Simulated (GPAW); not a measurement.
## Cost against accuracy in the optics of SiC (Moissanite)

How far do the settings move the optical read-outs of SiC (Moissanite)?

Main program and level: GPAW 26.7.0; DFT, PBE, plane-wave PAW (GPAW data sets), scalar-relativistic, RPA, optical limit.

**1. The structure**

Symmetry: P6_3mc, No. 186, hexagonal system. The conventional cell has a = 3.076 Å, b = 3.076 Å, c = 5.048 Å, α = 90.00°, β = 90.00°, γ = 120.00°. Si has 4 C at 1.87 to 1.94 Å nearest. Nearest to C lie 4 Si at 1.87 to 1.94 Å. Farther neighbours are not listed.

As a file:

```xyz
4
Lattice="3.0760 0.0000 0.0000 -1.5380 2.6639 0.0000 0.0000 0.0000 5.0480" Properties=species:S:1:pos:R:3 pbc="T T T"
Si    1.5380    0.8880    2.5240
Si    0.0000    1.7759    0.0000
C     1.5380    0.8880    4.4675
C     0.0000    1.7759    1.9435
```

**2. Bands for the response**

At the fixed density, many empty bands are solved on the mesh of the response, since the spectrum sums over them.

This step: DFT, PBE, plane-wave PAW (GPAW data sets), scalar-relativistic, bands at fixed density (GPAW 26.7.0).

Contents of nscf.py:

```python
from ase.dft.bandgap import bandgap
from gpaw import GPAW, FermiDirac

calc = GPAW('gs.gpw').fixed_density(kpts={'size': (12, 12, 7), 'gamma': True}, nbands=39, convergence={'bands': 33},
                                    occupations=FermiDirac(0.001), txt='nscf.txt')
print('gap (eV)', bandgap(calc, output=None)[0])
print('direct gap (eV)', bandgap(calc, direct=True, output=None)[0])
print('top band over the Fermi level (eV)', min(calc.get_eigenvalues(kpt=k)[32] for k in range(len(calc.get_ibz_k_points()))) - calc.get_fermi_level())
calc.write('full.gpw', mode='all')
```

Run with:

```
OMP_NUM_THREADS=1 python nscf.py
```

Numbers of over 12 decimals in the logs are rounded to 6 here.

The log of the run:

```text
Diagonalizing LCAO Hamiltonian
Converting LCAO to pw mode
convergence criteria:
- Maximum integral of absolute [eigenst]ate change: 4e-08 eV^2 / valence electron
maximum number of iterations: 150

SCF iterations
|iter     |      energy | eigst |  dens |
|iter:   1||             | +3.34 |       |
|iter:   2||             | +1.85 |       |
|iter:   3||             | +0.74 |       |
[...]
|iter:  12||             | -6.30 |       |
|iter:  13||             | -6.86 |       |
|iter:  14||             | -7.54c|       |
SCF steps: 14
  __  _  _
 | _ |_)|_||  |
 |__||  | ||/\| - 26.7.0

Versions:
  Python: 3.12.14
  ASE:    3.29.0
  Numpy:  2.5.5
  Scipy:  1.18.1
  Libxc:  7.0.0

Input parameters:
  mode=PW(ecut=550.0),
  convergence={'bands': 33},
  gpts=array([18, 18, 28]),
  kpts=MonkhorstPack(size=(12, 12, 7), gamma=True),
  maxiter=150,
  nbands=39,
  occupations=Occupations(name='fermi-dirac', width=0.001, fixmagmom=False),
  parallel={},
  xc=XC(name='PBE')

--- standard output ---
gap (eV) 2.314489
direct gap (eV) 4.070247
top band over the Fermi level (eV) 28.096071
```

The job ended after 2.2 min (1 thread of Arm Neoverse V1, shared host; peak memory 0.28 GiB).

Numbers from this step:

```
gap on the k-mesh      : 2.314 eV
direct gap on the mesh : 4.070 eV
```

**3. Dielectric function, RPA**

Local fields let the induced charge screen the field inside the cell, which as a rule lowers ε, most along directions where the density is uneven.

This step: DFT, PBE, plane-wave PAW (GPAW data sets), scalar-relativistic, RPA, optical limit (GPAW 26.7.0).

Contents of df.py:

```python
from gpaw.response.df import DielectricFunction

df = DielectricFunction('full.gpw', frequencies={'type': 'nonlinear', 'domega0': 0.03, 'omega2': 8},
                        ecut=70,
                        eta=0.12,
                        nbands=33,
                        txt='df.txt')
for direction in ['x', 'z']:
    df.get_dielectric_function(xc='RPA', direction=direction, filename=f'df_{direction}.csv')
```

Run with:

```
OMP_NUM_THREADS=1 python df.py
```

The log of the run:

```text
Using integrator: PointIntegrator
NonLinearFrequencyDescriptor(from 0.000 to 49.084 eV, 463 points)
Nonperiodic BCs:  [False False False]
Using integrator: PointIntegrator
NonLinearFrequencyDescriptor(from 0.000 to 49.084 eV, 463 points)
Nonperiodic BCs:  [False False False]

Calculating chi0 body with:
    Ground state adapter containing:
    Number of spins: 1
    Number of kpoints: 1008
    Number of irreducible kpoints: 112
    Number of completely occupied states: 8
    Number of partially occupied states: 8

    Linear response parametrization:
    q_c: [0.0, 0.0, 0.0]
[...]
Calculating chi0 optical extensions with:
    Ground state adapter containing:
    Number of spins: 1
    Number of kpoints: 1008
    Number of irreducible kpoints: 112
    Number of completely occupied states: 8
    Number of partially occupied states: 8

    Linear response parametrization:
    Number of frequency points: 463
    Planewave cutoff: 70.0
    Number of bands: 33
    Number of planewaves: 55
    Broadening (eta): 0.12
Integrating chi0 head and wings.

Symmetries of q_c:
    Direct symmetries (Uq -> q): 6
    Indirect symmetries (TUq -> q): 6
In total 12 allowed symmetries.

112 groups of equivalent kpoints. 88.888889% reduction.

Integral kind: spectral function wings
```

Run time: 14 s. Hardware: 1 thread; peak memory 0.29 GiB.

Read-outs, printed or worked out from the files:

| Property | Result |
| --- | --- |
| electronic dielectric constant ε∞, mean over x, y and z (by symmetry where fewer were run) | 6.757 |
| main peak of Im epsilon, first axis | 6.274 eV |

The Im ε has structure finer than the step of the table below, so its rows give means over 0.5 eV, whole bins alone (the curve runs from 0 to 14.0 eV). Peaks (eV: height): E ∥ x 6.28: 16.6, 7.38: 15.7; E ∥ z 5.22: 11.6, 5.82: 13.7, 6.33: 15.8.

Values under the direct gap are tails of Lorentzian lines. The Im ε by photon energy; means over each step:

| photon energy (eV) | E ∥ x | E ∥ z |
| --- | --- | --- |
| 0.5 | 0.0121 | 0.0156 |
| 1.0 | 0.0250 | 0.0324 |
| 1.5 | 0.0397 | 0.0520 |
| 2.0 | 0.0575 | 0.0767 |
| 2.5 | 0.0807 | 0.110 |
| 3.0 | 0.113 | 0.161 |
| 3.5 | 0.164 | 0.247 |
| 4.0 | 0.256 | 0.436 |
| 4.5 | 0.545 | 1.32 |
| 5.0 | 1.83 | 7.00 |
| 5.5 | 4.53 | 10.3 |
| 6.0 | 12.2 | 13.2 |
| 6.5 | 14.4 | 14.9 |
| 7.0 | 13.9 | 14.5 |
| 7.5 | 13.5 | 13.6 |
| 8.0 | 10.7 | 11.1 |
| 8.5 | 9.90 | 8.54 |
| 9.0 | 9.68 | 7.95 |
| 9.5 | 6.80 | 5.92 |
| 10.0 | 5.75 | 5.05 |
| 10.5 | 4.94 | 4.30 |
| 11.0 | 4.71 | 3.79 |
| 11.5 | 3.44 | 2.80 |
| 12.0 | 3.05 | 3.06 |
| 12.5 | 2.26 | 2.55 |
| 13.0 | 2.30 | 2.36 |
| 13.5 | 2.11 | 1.80 |

**4. Scissors of 2 eV**

The gap is opened by hand; the transitions move up and the static response falls.

df.py: that of step 3 with these lines changed.

```diff
@@ -6,2 +6,3 @@
                         nbands=33,
+                        eshift=2,
                         txt='df.txt')
```

Run with:

```
OMP_NUM_THREADS=1 python df.py
```

The log of the run:

```text
Using integrator: PointIntegrator
NonLinearFrequencyDescriptor(from 0.000 to 49.084 eV, 463 points)
Nonperiodic BCs:  [False False False]
Using integrator: PointIntegrator
NonLinearFrequencyDescriptor(from 0.000 to 49.084 eV, 463 points)
Nonperiodic BCs:  [False False False]

Calculating chi0 body with:
    Ground state adapter containing:
    Number of spins: 1
    Number of kpoints: 1008
    Number of irreducible kpoints: 112
    Number of completely occupied states: 8
    Number of partially occupied states: 8

    Linear response parametrization:
    q_c: [0.0, 0.0, 0.0]
[...]
Calculating chi0 optical extensions with:
    Ground state adapter containing:
    Number of spins: 1
    Number of kpoints: 1008
    Number of irreducible kpoints: 112
    Number of completely occupied states: 8
    Number of partially occupied states: 8

    Linear response parametrization:
    Number of frequency points: 463
    Planewave cutoff: 70.0
    Number of bands: 33
    Number of planewaves: 55
    Broadening (eta): 0.12
Integrating chi0 head and wings.

Symmetries of q_c:
    Direct symmetries (Uq -> q): 6
    Indirect symmetries (TUq -> q): 6
In total 12 allowed symmetries.

112 groups of equivalent kpoints. 88.888889% reduction.

Integral kind: spectral function wings
```

Run time: 14 s. Hardware: 1 thread; peak memory 0.29 GiB.

Numbers from this step:

| Quantity | Value |
| --- | --- |
| electronic dielectric constant ε∞, mean over x, y and z (by symmetry where fewer were run) | 5.583 |
| main peak of Im epsilon, first axis | 8.272 eV |

The Im ε, E ∥ x has structure finer than the step of the table below, so its rows give means over 0.5 eV, whole bins alone (the curve runs from 0 to 14.0 eV). Peaks (eV: height): base run 6.28: 16.6, 7.38: 15.7; scissors of 2 eV 8.27: 16.6, 9.35: 15.8.

The runs together, line E ∥ x. Im ε, E ∥ x against photon energy; means over each step:

| photon energy (eV) | base run | scissors of 2 eV |
| --- | --- | --- |
| 0.5 | 0.0121 | 0.00571 |
| 1.0 | 0.0250 | 0.0116 |
| 1.5 | 0.0397 | 0.0180 |
| 2.0 | 0.0575 | 0.0251 |
| 2.5 | 0.0807 | 0.0333 |
| 3.0 | 0.113 | 0.0432 |
| 3.5 | 0.164 | 0.0554 |
| 4.0 | 0.256 | 0.0713 |
| 4.5 | 0.545 | 0.0928 |
| 5.0 | 1.83 | 0.124 |
| 5.5 | 4.53 | 0.174 |
| 6.0 | 12.2 | 0.265 |
| 6.5 | 14.4 | 0.556 |
| 7.0 | 13.9 | 1.85 |
| 7.5 | 13.5 | 4.56 |
| 8.0 | 10.7 | 12.2 |
| 8.5 | 9.90 | 14.5 |
| 9.0 | 9.68 | 14.0 |
| 9.5 | 6.80 | 13.6 |
| 10.0 | 5.75 | 10.8 |
| 10.5 | 4.94 | 9.96 |
| 11.0 | 4.71 | 9.74 |
| 11.5 | 3.44 | 6.85 |
| 12.0 | 3.05 | 5.80 |
| 12.5 | 2.26 | 4.99 |
| 13.0 | 2.30 | 4.75 |
| 13.5 | 2.11 | 3.48 |

ε∞ goes from 6.76 to 5.58 and the main peak goes from 6.27 to 8.27 eV, at about the same cost with the bands' step included (this step alone took 14 s, against 14 s).

**5. Scissors of 3 eV**

A scissors shift moves all empty bands up rigidly, as a cheap stand-in for the quasiparticle correction.

df.py: that of step 4 with these lines changed.

```diff
@@ -6,3 +6,3 @@
                         nbands=33,
-                        eshift=2,
+                        eshift=3,
                         txt='df.txt')
```

Run with:

```
OMP_NUM_THREADS=1 python df.py
```

The log of the run:

```text
Using integrator: PointIntegrator
NonLinearFrequencyDescriptor(from 0.000 to 49.084 eV, 463 points)
Nonperiodic BCs:  [False False False]
Using integrator: PointIntegrator
NonLinearFrequencyDescriptor(from 0.000 to 49.084 eV, 463 points)
Nonperiodic BCs:  [False False False]

Calculating chi0 body with:
    Ground state adapter containing:
    Number of spins: 1
    Number of kpoints: 1008
    Number of irreducible kpoints: 112
    Number of completely occupied states: 8
    Number of partially occupied states: 8

    Linear response parametrization:
    q_c: [0.0, 0.0, 0.0]
[...]
Calculating chi0 optical extensions with:
    Ground state adapter containing:
    Number of spins: 1
    Number of kpoints: 1008
    Number of irreducible kpoints: 112
    Number of completely occupied states: 8
    Number of partially occupied states: 8

    Linear response parametrization:
    Number of frequency points: 463
    Planewave cutoff: 70.0
    Number of bands: 33
    Number of planewaves: 55
    Broadening (eta): 0.12
Integrating chi0 head and wings.

Symmetries of q_c:
    Direct symmetries (Uq -> q): 6
    Indirect symmetries (TUq -> q): 6
In total 12 allowed symmetries.

112 groups of equivalent kpoints. 88.888889% reduction.

Integral kind: spectral function wings
```

It took 14 s on 1 thread; peak memory 0.29 GiB.

Numbers from this step:

| Item | Value |
| --- | --- |
| electronic dielectric constant ε∞, mean over x, y and z (by symmetry where fewer were run) | 5.166 |
| main peak of Im epsilon, first axis | 9.273 eV |

The Im ε, E ∥ x has structure finer than the step of the table below, so its rows give means over 0.5 eV, whole bins alone (the curve runs from 0 to 14.0 eV). Peaks (eV: height): base run 6.28: 16.6, 7.38: 15.7; scissors of 3 eV 9.28: 16.7, 10.38: 15.8.

The runs together, line E ∥ x. The Im ε, E ∥ x by photon energy; means over each step:

| photon energy (eV) | base run | scissors of 3 eV |
| --- | --- | --- |
| 0.5 | 0.0121 | 0.00420 |
| 1.0 | 0.0250 | 0.00852 |
| 1.5 | 0.0397 | 0.0131 |
| 2.0 | 0.0575 | 0.0181 |
| 2.5 | 0.0807 | 0.0237 |
| 3.0 | 0.113 | 0.0301 |
| 3.5 | 0.164 | 0.0378 |
| 4.0 | 0.256 | 0.0472 |
| 4.5 | 0.545 | 0.0590 |
| 5.0 | 1.83 | 0.0746 |
| 5.5 | 4.53 | 0.0959 |
| 6.0 | 12.2 | 0.127 |
| 6.5 | 14.4 | 0.176 |
| 7.0 | 13.9 | 0.268 |
| 7.5 | 13.5 | 0.560 |
| 8.0 | 10.7 | 1.85 |
| 8.5 | 9.90 | 4.57 |
| 9.0 | 9.68 | 12.2 |
| 9.5 | 6.80 | 14.5 |
| 10.0 | 5.75 | 14.0 |
| 10.5 | 4.94 | 13.6 |
| 11.0 | 4.71 | 10.8 |
| 11.5 | 3.44 | 9.98 |
| 12.0 | 3.05 | 9.75 |
| 12.5 | 2.26 | 6.88 |
| 13.0 | 2.30 | 5.82 |
| 13.5 | 2.11 | 5.00 |

ε∞ goes from 6.76 to 5.17 and the main peak goes from 6.27 to 9.27 eV, at about the same cost with the bands' step included (this step alone took 14 s, against 14 s).

**6. ALDA kernel**

The adiabatic LDA kernel adds short-range exchange and correlation to the response; in crystals it binds no excitons.

This step: DFT, PBE, plane-wave PAW (GPAW data sets), scalar-relativistic, linear-response TDDFT with the ALDA kernel, optical limit (GPAW 26.7.0).

Contents of df.py:

```python
from gpaw.response.df import DielectricFunction

df = DielectricFunction('full.gpw', frequencies={'type': 'nonlinear', 'domega0': 0.03, 'omega2': 8},
                        ecut=70,
                        eta=0.12,
                        nbands=33,
                        txt='df.txt')
for direction in ['x', 'z']:
    df.get_dielectric_function(xc='ALDA', direction=direction, filename=f'df_{direction}.csv')
```

Run with:

```
OMP_NUM_THREADS=1 python df.py
```

The log of the run:

```text
Using integrator: PointIntegrator
NonLinearFrequencyDescriptor(from 0.000 to 49.084 eV, 463 points)
Nonperiodic BCs:  [False False False]
Using integrator: PointIntegrator
NonLinearFrequencyDescriptor(from 0.000 to 49.084 eV, 463 points)
Nonperiodic BCs:  [False False False]

Calculating chi0 body with:
    Ground state adapter containing:
    Number of spins: 1
    Number of kpoints: 1008
    Number of irreducible kpoints: 112
    Number of completely occupied states: 8
    Number of partially occupied states: 8

    Linear response parametrization:
    q_c: [0.0, 0.0, 0.0]
[...]
Calculating chi0 optical extensions with:
    Ground state adapter containing:
    Number of spins: 1
    Number of kpoints: 1008
    Number of irreducible kpoints: 112
    Number of completely occupied states: 8
    Number of partially occupied states: 8

    Linear response parametrization:
    Number of frequency points: 463
    Planewave cutoff: 70.0
    Number of bands: 33
    Number of planewaves: 55
    Broadening (eta): 0.12
Integrating chi0 head and wings.

Symmetries of q_c:
    Direct symmetries (Uq -> q): 6
    Indirect symmetries (TUq -> q): 6
In total 12 allowed symmetries.

112 groups of equivalent kpoints. 88.888889% reduction.

Integral kind: spectral function wings
```

Elapsed: 18 s, on 1 thread; peak memory 0.52 GiB.

This step gave:

```
electronic dielectric constant ε∞, mean over x, y and z (by symmetry where fewer were run) : 6.988
main peak of Im epsilon, first axis                                                        : 6.254 eV
```

The Im ε, E ∥ x has structure finer than the step of the table below, so its rows give means over 0.5 eV, whole bins alone (the curve runs from 0 to 14.0 eV). Peaks (eV: height): base run 6.28: 16.6, 7.38: 15.7; ALDA kernel 6.23: 18.5.

The runs together, line E ∥ x. Im ε, E ∥ x against photon energy; means over each step:

| photon energy (eV) | base run | ALDA kernel |
| --- | --- | --- |
| 0.5 | 0.0121 | 0.0131 |
| 1.0 | 0.0250 | 0.0271 |
| 1.5 | 0.0397 | 0.0430 |
| 2.0 | 0.0575 | 0.0624 |
| 2.5 | 0.0807 | 0.0878 |
| 3.0 | 0.113 | 0.124 |
| 3.5 | 0.164 | 0.180 |
| 4.0 | 0.256 | 0.283 |
| 4.5 | 0.545 | 0.610 |
| 5.0 | 1.83 | 2.08 |
| 5.5 | 4.53 | 5.27 |
| 6.0 | 12.2 | 14.1 |
| 6.5 | 14.4 | 15.7 |
| 7.0 | 13.9 | 15.1 |
| 7.5 | 13.5 | 13.8 |
| 8.0 | 10.7 | 11.0 |
| 8.5 | 9.90 | 10.1 |
| 9.0 | 9.68 | 9.68 |
| 9.5 | 6.80 | 6.67 |
| 10.0 | 5.75 | 5.61 |
| 10.5 | 4.94 | 4.83 |
| 11.0 | 4.71 | 4.48 |
| 11.5 | 3.44 | 3.31 |
| 12.0 | 3.05 | 2.94 |
| 12.5 | 2.26 | 2.18 |
| 13.0 | 2.30 | 2.23 |
| 13.5 | 2.11 | 2.03 |

ε∞ goes from 6.76 to 6.99 and the main peak goes from 6.27 to 6.25 eV, at about the same cost with the bands' step included (this step alone took 18 s, against 14 s).

**7. ALDA kernel with scissors of 0.5 eV**

df.py: that of step 6 with these lines changed.

```diff
@@ -6,2 +6,3 @@
                         nbands=33,
+                        eshift=0.5,
                         txt='df.txt')
```

Run with:

```
OMP_NUM_THREADS=1 python df.py
```

The log of the run:

```text
Using integrator: PointIntegrator
NonLinearFrequencyDescriptor(from 0.000 to 49.084 eV, 463 points)
Nonperiodic BCs:  [False False False]
Using integrator: PointIntegrator
NonLinearFrequencyDescriptor(from 0.000 to 49.084 eV, 463 points)
Nonperiodic BCs:  [False False False]

Calculating chi0 body with:
    Ground state adapter containing:
    Number of spins: 1
    Number of kpoints: 1008
    Number of irreducible kpoints: 112
    Number of completely occupied states: 8
    Number of partially occupied states: 8

    Linear response parametrization:
    q_c: [0.0, 0.0, 0.0]
[...]
Calculating chi0 optical extensions with:
    Ground state adapter containing:
    Number of spins: 1
    Number of kpoints: 1008
    Number of irreducible kpoints: 112
    Number of completely occupied states: 8
    Number of partially occupied states: 8

    Linear response parametrization:
    Number of frequency points: 463
    Planewave cutoff: 70.0
    Number of bands: 33
    Number of planewaves: 55
    Broadening (eta): 0.12
Integrating chi0 head and wings.

Symmetries of q_c:
    Direct symmetries (Uq -> q): 6
    Indirect symmetries (TUq -> q): 6
In total 12 allowed symmetries.

112 groups of equivalent kpoints. 88.888889% reduction.

Integral kind: spectral function wings
```

Wall time 18 s (1 thread); peak memory 0.52 GiB.

Read-outs, printed or worked out from the files:

* electronic dielectric constant ε∞, mean over x, y and z (by symmetry where fewer were run): 6.614
* main peak of Im epsilon, first axis: 6.750 eV

[end of part 1 of 2]

[Machine, clock and banner lines and Python warnings are left out of the logs.]

[Logs are printed without paths, hosts, clocks, repeated set-up lines and the standing remarks that a program may print on its own settings, such as how far it seeks lower states.]

[Hosts, paths, dates, database ids (printed as entryN), source tags and the programs' standing remarks are cut or masked in the printed files.]
